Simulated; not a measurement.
# Polarisability and absorbance of two-dimensional CdH2O2 (model structure)

A sheet has no bulk dielectric constant, so the results for CdH2O2 (model structure) are given per area. The structure is a model built here, which may or may not match a known phase.

Method: DFT, PBE, plane-wave PAW, default files, scalar-relativistic, independent-particle optical response without local fields.

Most raw output is cut from this account.

### Step 1. The starting structure

The cell holds 5 atoms: 1 Cd, 2 O and 2 H. Cell: a = 3.428 Å, b = 3.428 Å, c = 32.186 Å, α = 90.0°, β = 90.0°, γ = 62.1°. All Zn replaced by Cd in a single layer of ZnH2O2. Vacuum lies along c. The height across the vacuum is the one that the program set for its solve, not the one typed.

### Step 2. Relaxation

The structure was built or cut out here, so it is relaxed before any spectrum is computed.

This step: DFT, PBE, plane-wave PAW, default files, scalar-relativistic, relaxation.

Contents of input.yaml:

```yaml
crystal:
  lattice:
    - [3.42795051, 0.0, 0.0]
    - [1.60602285, 3.02845427, 0.0]
    - [0.0, 0.0, 19.94594595]
  atoms:
    - { symbol: Cd, position: [0.0, 0.0, 0.5] }
    - { symbol: O, position: [0.35862698, 0.25933298, 0.44231128] }
    - { symbol: O, position: [0.74066702, 0.64137302, 0.55768872] }
    - { symbol: H, position: [0.46454959, 0.12078159, 0.39488611] }
    - { symbol: H, position: [0.87921841, 0.53545041, 0.60511389] }
  periodic: [true, true, false]
kpoints:
  mp_grid: { grid: [9, 9, 1] }
scf:
  occupations: { method: fermi_dirac, width: 0.05 }
hamiltonian:
  xc: pbe
  pseudopotentials: { kind: paw }
output:
  forces: true
  stress: true
relax:
  f_tol: 0.02
  max_steps: 50
  cell: {}
```

Run with:

```bash
$ dft run input.yaml --threads 4 --pin off --max-ram 8192MiB --backend cpu --events-out ev --progress --plain --runs-dir out
```

Elapsed: 25 s, on 4 threads of Intel Xeon Platinum 8488C (Sapphire Rapids), shared host; peak memory 0.71 GiB; 95 s of CPU time.

With the open boundary the program solves in a cell lengthened to 32.2 Å along the normal; volumes below are of that cell.

The steps of the relaxation:

| step | energy less that of the first step (eV) | largest force component (eV/Å) | volume (Å³) |
| --- | --- | --- | --- |
| 1 | 0.0000 | 2.9988 | 334.14 |
| 2 | -0.2817 | 1.5284 | 345.81 |
| 3 | -0.3749 | 0.5699 | 355.02 |
| 4 | -0.4278 | 0.1328 | 348.87 |
| 5 | -0.4444 | 0.1548 | 351.30 |
| 6 | -0.4494 | 0.0096 | 353.30 |
| 7 | -0.4493 | 0.0016 | 353.54 |
| 8* | -0.4673 | 0.0044 | 353.54 |
| 9 | -0.4667 | 0.0129 | 356.04 |
| 10 | -0.4664 | 0.0007 | 356.58 |
| 11* | -0.4685 | 0.0010 | 356.58 |

Relaxation steps marked * repeat the geometry before them on a plane-wave basis chosen anew for their cell, so energy and pressure can jump there.

Forces are held to the 2 operations that the run works with; a distortion that breaks them can't arise in this run.

| cell as run | before | after | change |
| --- | --- | --- | --- |
| a (Å) | 3.428 | 3.575 | +4.3 % |
| b (Å) | 3.428 | 3.575 | +4.3 % |
| γ (°) | 62.06 | 60.08 | -3.2 % |

The atoms that moved most (Å, along periodic axes as changes of fractional coordinates times the final cell, across vacuum about the mean position):

| atom | dx | dy | dz | length |
| --- | --- | --- | --- | --- |
| H5 | -0.368 | 0.126 | -0.035 | 0.391 |
| H4 | 0.061 | 0.385 | 0.035 | 0.391 |
| Cd1 | 0.164 | -0.272 | 0.000 | 0.317 |
| O2 | 0.202 | -0.042 | 0.058 | 0.214 |
| O3 | -0.058 | -0.197 | -0.058 | 0.214 |

The relaxation ends with a largest force component of 0.0010 eV/Å.

### Step 3. Ground state and bands

The self-consistent density comes first; it also tells whether there is a gap, which decides the occupations and the need for a Drude term.

This step: DFT, PBE, plane-wave PAW, default files, scalar-relativistic, ground state.

The cell differs from the one that the last finished run ended in (c 32.186 → 19.120 Å).

Contents of input.yaml:

```yaml
crystal:
  lattice:
    - [3.5746948391, 0.0618993027, 0.0]
    - [1.7294592743, 3.1290965685, 0.0]
    - [0.0, 0.0, 19.12]
  atoms:
    - { symbol: Cd, position: [0.0886082226, -0.0886082226, 0.5] }
    - { symbol: O, position: [0.4220220728, 0.2448093028, 0.4428321526] }
    - { symbol: O, position: [0.7551906972, 0.5779779272, 0.5571678474] }
    - { symbol: H, position: [0.4217743189, 0.2445333115, 0.3921925018] }
    - { symbol: H, position: [0.7554666885, 0.5782256811, 0.6078074982] }
kpoints:
  mp_grid: { grid: [9, 9, 1] }
  band_path:
    path:
      - [0.0, 0.0, 0.0]
      - [0.33359709, -0.33359709, 0.0]
      - [0.66640291, 0.33359709, 0.0]
      - [0.5, 0.5, 0.0]
      - [0.0, 0.0, 0.0]
    npoints: 15
scf:
  occupations: { method: fermi_dirac, width: 0.05 }
  n_extra_bands: 9
hamiltonian:
  xc: pbe
  pseudopotentials: { kind: paw }
output:
  forces: true
  stress: true
  populations: true
  write_bands: true
  write_density: true
  write_potential: true
  elf: true
  volumetric_format: npy
```

It took 4.4 s on 4 threads; peak memory 0.65 GiB; 17 s of CPU time.

Numbers from this step:

```
free energy                  : -9421.1713 eV
Fermi energy                 : -0.9087 eV
gap by band count            : 2.292 eV
electrons                    : 34
symmetry operations          : 2
gap on the k-mesh            : 2.292 eV
gap on the path              : 2.292 eV
least direct gap on the path : 2.292 eV
```

There is a gap, 2.29 eV on the path, so no carriers' term is needed.

The electronic bands at the labelled points (eV, zero at the Fermi level; v1 is the highest filled band, c1 the lowest empty one):

| point | v4 | v3 | v2 | v1 | c1 | c2 | c3 | c4 |
| --- | --- | --- | --- | --- | --- | --- | --- | --- |
| Γ | -2.12 | -2.11 | -1.22 | -1.22 | 1.07 | 2.32 | 3.20 | 4.02 |
| 0.47 of the way | -3.31 | -2.72 | -1.82 | -1.55 | 2.86 | 3.44 | 4.36 | 5.04 |
| X | -4.34 | -2.81 | -2.27 | -2.26 | 5.81 | 6.24 | 6.25 | 7.08 |
| 0.47 of the way | -3.57 | -3.27 | -2.88 | -1.23 | 4.96 | 5.00 | 6.22 | 6.24 |
| A1 | -4.34 | -2.81 | -2.27 | -2.26 | 5.81 | 6.24 | 6.25 | 7.08 |
| 0.47 of the way | -4.05 | -3.07 | -2.56 | -1.67 | 5.32 | 5.49 | 6.29 | 6.54 |
| Y | -3.55 | -3.27 | -2.90 | -1.22 | 4.95 | 5.00 | 6.23 | 6.24 |
| 0.53 of the way | -3.11 | -2.40 | -2.10 | -1.26 | 2.49 | 3.18 | 4.08 | 4.80 |
| Γ | -2.12 | -2.11 | -1.22 | -1.22 | 1.07 | 2.32 | 3.20 | 4.02 |

ELF in the ca plane at fractional y = 0.245, with atoms of O and H within 0.2 Å of it. It is the smooth field of the valence electrons, not physical close to the nuclei.

Values, 5 rows by 16 columns, each cell a mean:
```
0.00 0.00 0.00 0.00 0.00 0.00 0.03 0.08 0.14 0.25 0.29 0.08 0.00 0.00 0.00 0.00
0.00 0.00 0.00 0.00 0.00 0.09 0.35 0.57 0.19 0.12 0.12 0.02 0.00 0.00 0.00 0.00
0.00 0.00 0.00 0.00 0.01 0.36 0.91 0.65 0.47 0.02 0.01 0.00 0.00 0.00 0.00 0.00
0.00 0.00 0.00 0.00 0.00 0.23 0.70 0.74 0.36 0.05 0.04 0.01 0.00 0.00 0.00 0.00
0.00 0.00 0.00 0.00 0.00 0.02 0.12 0.26 0.13 0.19 0.21 0.05 0.00 0.00 0.00 0.00
```
Atoms in or near the plane, at fractional coordinates: O at (0.44, 0.42), H at (0.39, 0.42).

Electrostatic potential energy in the ca plane at fractional y = 0.245, with atoms of O and H within 0.2 Å of it. With pseudopotentials it is smooth inside the atoms' cores, unlike the true potential.

Ten even steps from '0' (-20 eV) to '9' (4 eV), each cell a mean:
```
99999999999999999999986557899999999999999999
99999999999999999999997668999999999999999999
99999999999999999999998889999999999999999999
99999999999999998775227999999999999999999999
99999999999999987100002999999999999999999999
99999999999999987100002999999999999999999999
99999999999999998776338999999999999999999999
99999999999999999999998888999999999999999999
99999999999999999999987667999999999999999999
```
Atoms in or near the plane, at fractional coordinates: O at (0.44, 0.42), H at (0.39, 0.42).

### Step 4. Spectrum

The spectrum is a sum over vertical transitions between filled and empty bands at the fixed density, so many empty bands are needed.

This step: DFT, PBE, plane-wave PAW, default files, scalar-relativistic, independent-particle optical response without local fields.

input.yaml, the sections that differ from step 3:

```yaml
kpoints:
  mp_grid: { grid: [9, 9, 1] }
scf:
  occupations: { method: fixed }
output:
  optics:
    e_range: [0, 12]
    de: 0.05
    sigma: 0.1
    nscf_kmesh: { grid: [12, 12, 1] }
    bands: { spectra_wanted_up_to: 12 }
# crystal, hamiltonian: as in step 3
```

Wall time 19 s (4 threads); peak memory 1.1 GiB; 73 s of CPU time.

Read-outs, printed or worked out from the files:

- static polarisability along x: 1.011 Å
- onset (0.5 % absorbance, or the direct gap if higher): 3.091 eV
- strongest absorbance peak: 11.68 eV
- peak absorbance: 6.650 %
- least direct gap on the mesh: 2.293 eV
- bands summed: 46
- spectra valid up to: 16.75 eV
- program's estimate of the k-sum error in Im epsilon: 0.19 %
- electrons in the f-sum: 8.285

The absorbance of the free sheet, E ∥ x or y has structure finer than the step of the table below, so its rows give means over 0.25 eV, whole bins alone (the curve runs from 0 to 12 eV). Peaks (eV: height): 3.650: 2.73, 7.800: 5.88, 10.450: 6.08, 11.700: 6.63.

Table of absorbance of the free sheet, E ∥ x or y by photon energy; means over each step:

photon energy (eV), absorbance of the free sheet, E ∥ x or y (%) and a bar:
```
     2.00       0.00 
     2.25       0.01 
     2.50       0.10 #
     2.75       0.20 #
     3.00       0.36 ##
     3.25       1.75 #########
     3.50       2.43 ############
     3.75       2.62 #############
     4.00       2.33 ###########
     4.25       2.08 ##########
     4.50       1.88 #########
     4.75       1.74 #########
     5.00       1.64 ########
     5.25       1.79 #########
     5.50       2.43 ############
     5.75       2.42 ############
     6.00       2.55 ############
     6.25       3.07 ###############
     6.50       2.60 #############
     6.75       2.66 #############
     7.00       3.40 #################
     7.25       3.59 ##################
     7.50       4.09 ####################
     7.75       5.41 ###########################
     8.00       4.59 #######################
     8.25       3.97 ###################
     8.50       4.32 #####################
     8.75       4.24 #####################
     9.00       3.98 ####################
     9.25       3.59 ##################
     9.50       3.52 #################
     9.75       3.77 ###################
    10.00       3.69 ##################
    10.25       4.53 ######################
    10.50       5.68 ############################
    10.75       3.64 ##################
    11.00       3.24 ################
    11.25       4.57 ######################
    11.50       5.56 ###########################
    11.75       6.11 ##############################
```

The Im polarisability per area, E ∥ x or y has structure finer than the step of the table below, so its rows give means over 0.25 eV, whole bins alone (the curve runs from 0 to 12 eV). Peaks (eV: height): 3.650: 1.21, 6.250: 0.838, 7.800: 1.26, 10.450: 0.974, 11.700: 0.955.

The Im polarisability per area, E ∥ x or y by photon energy; means over each step:

| photon energy (eV) | Im polarisability per area, E ∥ x or y (Å) |
| --- | --- |
| 2.00 | 1.8e-5 |
| 2.25 | 0.00947 |
| 2.50 | 0.0648 |
| 2.75 | 0.114 |
| 3.00 | 0.187 |
| 3.25 | 0.855 |
| 3.50 | 1.12 |
| 3.75 | 1.13 |
| 4.00 | 0.938 |
| 4.25 | 0.786 |
| 4.50 | 0.671 |
| 4.75 | 0.586 |
| 5.00 | 0.522 |
| 5.25 | 0.545 |
| 5.50 | 0.712 |
| 5.75 | 0.679 |
| 6.00 | 0.684 |
| 6.25 | 0.796 |
| 6.50 | 0.646 |
| 6.75 | 0.635 |
| 7.00 | 0.791 |
| 7.25 | 0.806 |
| 7.50 | 0.892 |
| 7.75 | 1.16 |
| 8.00 | 0.947 |
| 8.25 | 0.788 |
| 8.50 | 0.834 |
| 8.75 | 0.795 |
| 9.00 | 0.724 |
| 9.25 | 0.632 |
| 9.50 | 0.603 |
| 9.75 | 0.631 |
| 10.00 | 0.601 |
| 10.25 | 0.727 |
| 10.50 | 0.902 |
| 10.75 | 0.554 |
| 11.00 | 0.478 |
| 11.25 | 0.668 |
| 11.50 | 0.805 |
| 11.75 | 0.872 |

The Re polarisability per area, E ∥ x or y by photon energy:

| photon energy (eV) | Re polarisability per area, E ∥ x or y (Å) |
| --- | --- |
| 0.00 | 1.01 |
| 0.25 | 1.01 |
| 0.50 | 1.02 |
| 0.75 | 1.03 |
| 1.00 | 1.04 |
| 1.25 | 1.06 |
| 1.50 | 1.09 |
| 1.75 | 1.12 |
| 2.00 | 1.17 |
| 2.25 | 1.26 |
| 2.50 | 1.35 |
| 2.75 | 1.44 |
| 3.00 | 1.67 |
| 3.25 | 1.91 |
| 3.50 | 1.39 |
| 3.75 | 0.932 |
| 4.00 | 0.742 |
| 4.25 | 0.673 |
| 4.50 | 0.661 |
| 4.75 | 0.683 |
| 5.00 | 0.739 |
| 5.25 | 0.895 |
| 5.50 | 0.818 |
| 5.75 | 0.751 |
| 6.00 | 0.795 |
| 6.25 | 0.676 |
| 6.50 | 0.624 |
| 6.75 | 0.796 |
| 7.00 | 0.748 |
| 7.25 | 0.720 |
| 7.50 | 0.758 |
| 7.75 | 0.649 |
| 8.00 | 0.216 |
| 8.25 | 0.349 |
| 8.50 | 0.346 |
| 8.75 | 0.284 |
| 9.00 | 0.211 |
| 9.25 | 0.231 |
| 9.50 | 0.334 |
| 9.75 | 0.311 |
| 10.00 | 0.361 |
| 10.25 | 0.523 |
| 10.50 | 0.173 |
| 10.75 | 0.0639 |
| 11.00 | 0.349 |
| 11.25 | 0.501 |
| 11.50 | 0.445 |
| 11.75 | 0.144 |
| 12.00 | 0.235 |

### Step 5. Static response with local fields

Perturbation theory gives the static response with local fields and the functional's kernel, and it needs no empty bands.

This step: DFT, PBE, plane-wave PAW, default files, scalar-relativistic, static field response by perturbation theory with local fields.

Changes to input.yaml since step 4:

```diff
@@ -11,2 +11,3 @@
     - { symbol: H, position: [0.7554666885, 0.5782256811, 0.6078074982] }
+  periodic: [true, true, false]
 kpoints:
@@ -18,8 +19,2 @@
   pseudopotentials: { kind: paw }
-output:
-  optics:
-    e_range: [0, 12]
-    de: 0.05
-    sigma: 0.1
-    nscf_kmesh: { grid: [12, 12, 1] }
-    bands: { spectra_wanted_up_to: 12 }
+dielectric: {}
```

Wall time 41 s (4 threads); peak memory 1.9 GiB.

Numbers from this step:

| Item | Value |
| --- | --- |
| static polarisability along x | 0.984 Å |

Polarisability per area with local fields (Å):

```
 0.9840 -0.0002 -0.0001
-0.0002  0.9842 -0.0001
-0.0001 -0.0001  0.2754
```

Diagonal elements. Born, by row:

| atom | Z*xx (e) | Z*yy (e) | Z*zz (e) |
| --- | --- | --- | --- |
| Cd1 | 2.533 | 2.534 | 0.623 |
| O2 | -1.482 | -1.483 | -0.349 |
| O3 | -1.482 | -1.482 | -0.349 |
| H4 | 0.216 | 0.215 | 0.038 |
| H5 | 0.216 | 0.215 | 0.038 |

The principal values of the polarisability per area with local fields are 0.2754, 0.9839 and 0.9843 Å.

### Step 6. What came out

| Quantity | Value |
| --- | --- |
| gap on the path | 2.29 eV |
| least direct gap on the path | 2.29 eV |
| static polarisability along x | 1.01 Å |
| onset (0.5 % absorbance, or the direct gap if higher) | 3.09 eV |
| strongest absorbance peak | 11.7 eV |
| peak absorbance | 6.65 % |
| static polarisability along x (static response with local fields) | 0.984 Å |

What this shows: At this level (PBE, independent particles) the CdH2O2 sheet has a static in-plane polarisability of 1.01 Å (0.98 Å with local fields) and absorbs 0.0 % of green light at normal incidence. The gap on the path is direct, 2.29 eV. The absorbance passes 0.5 % only at 3.09 eV, 0.80 eV above the least direct gap: the lowest transitions are weak or forbidden for this polarisation, or few states take part. In the base run the highest peak of the absorbance is 6.7 % of normally incident light, at 11.68 eV (E ∥ x, up to 12 eV). With local fields and the functional's kernel the static response is 0.984 against 1.01 for independent particles (-3 %). In the base spectrum excitons and phonon-assisted transitions are missing, and so are local fields; PBE gaps are as a rule too small, which pulls the onset down and the polarisability up. In the base run ε includes the program's bounded estimate of what the bands above those summed add. In the base run the cell is 19.1 Å high, and the in-plane polarisability is (ε − 1) times that height over 4π; a run in another cell uses its own height.

[Logs are printed without paths, hosts, clocks, repeated set-up lines and the standing remarks that a program may print on its own settings, such as how far it seeks lower states.]

[Hosts, paths, dates, database ids (printed as entryN), source tags and the programs' standing remarks are cut or masked in the printed files.]
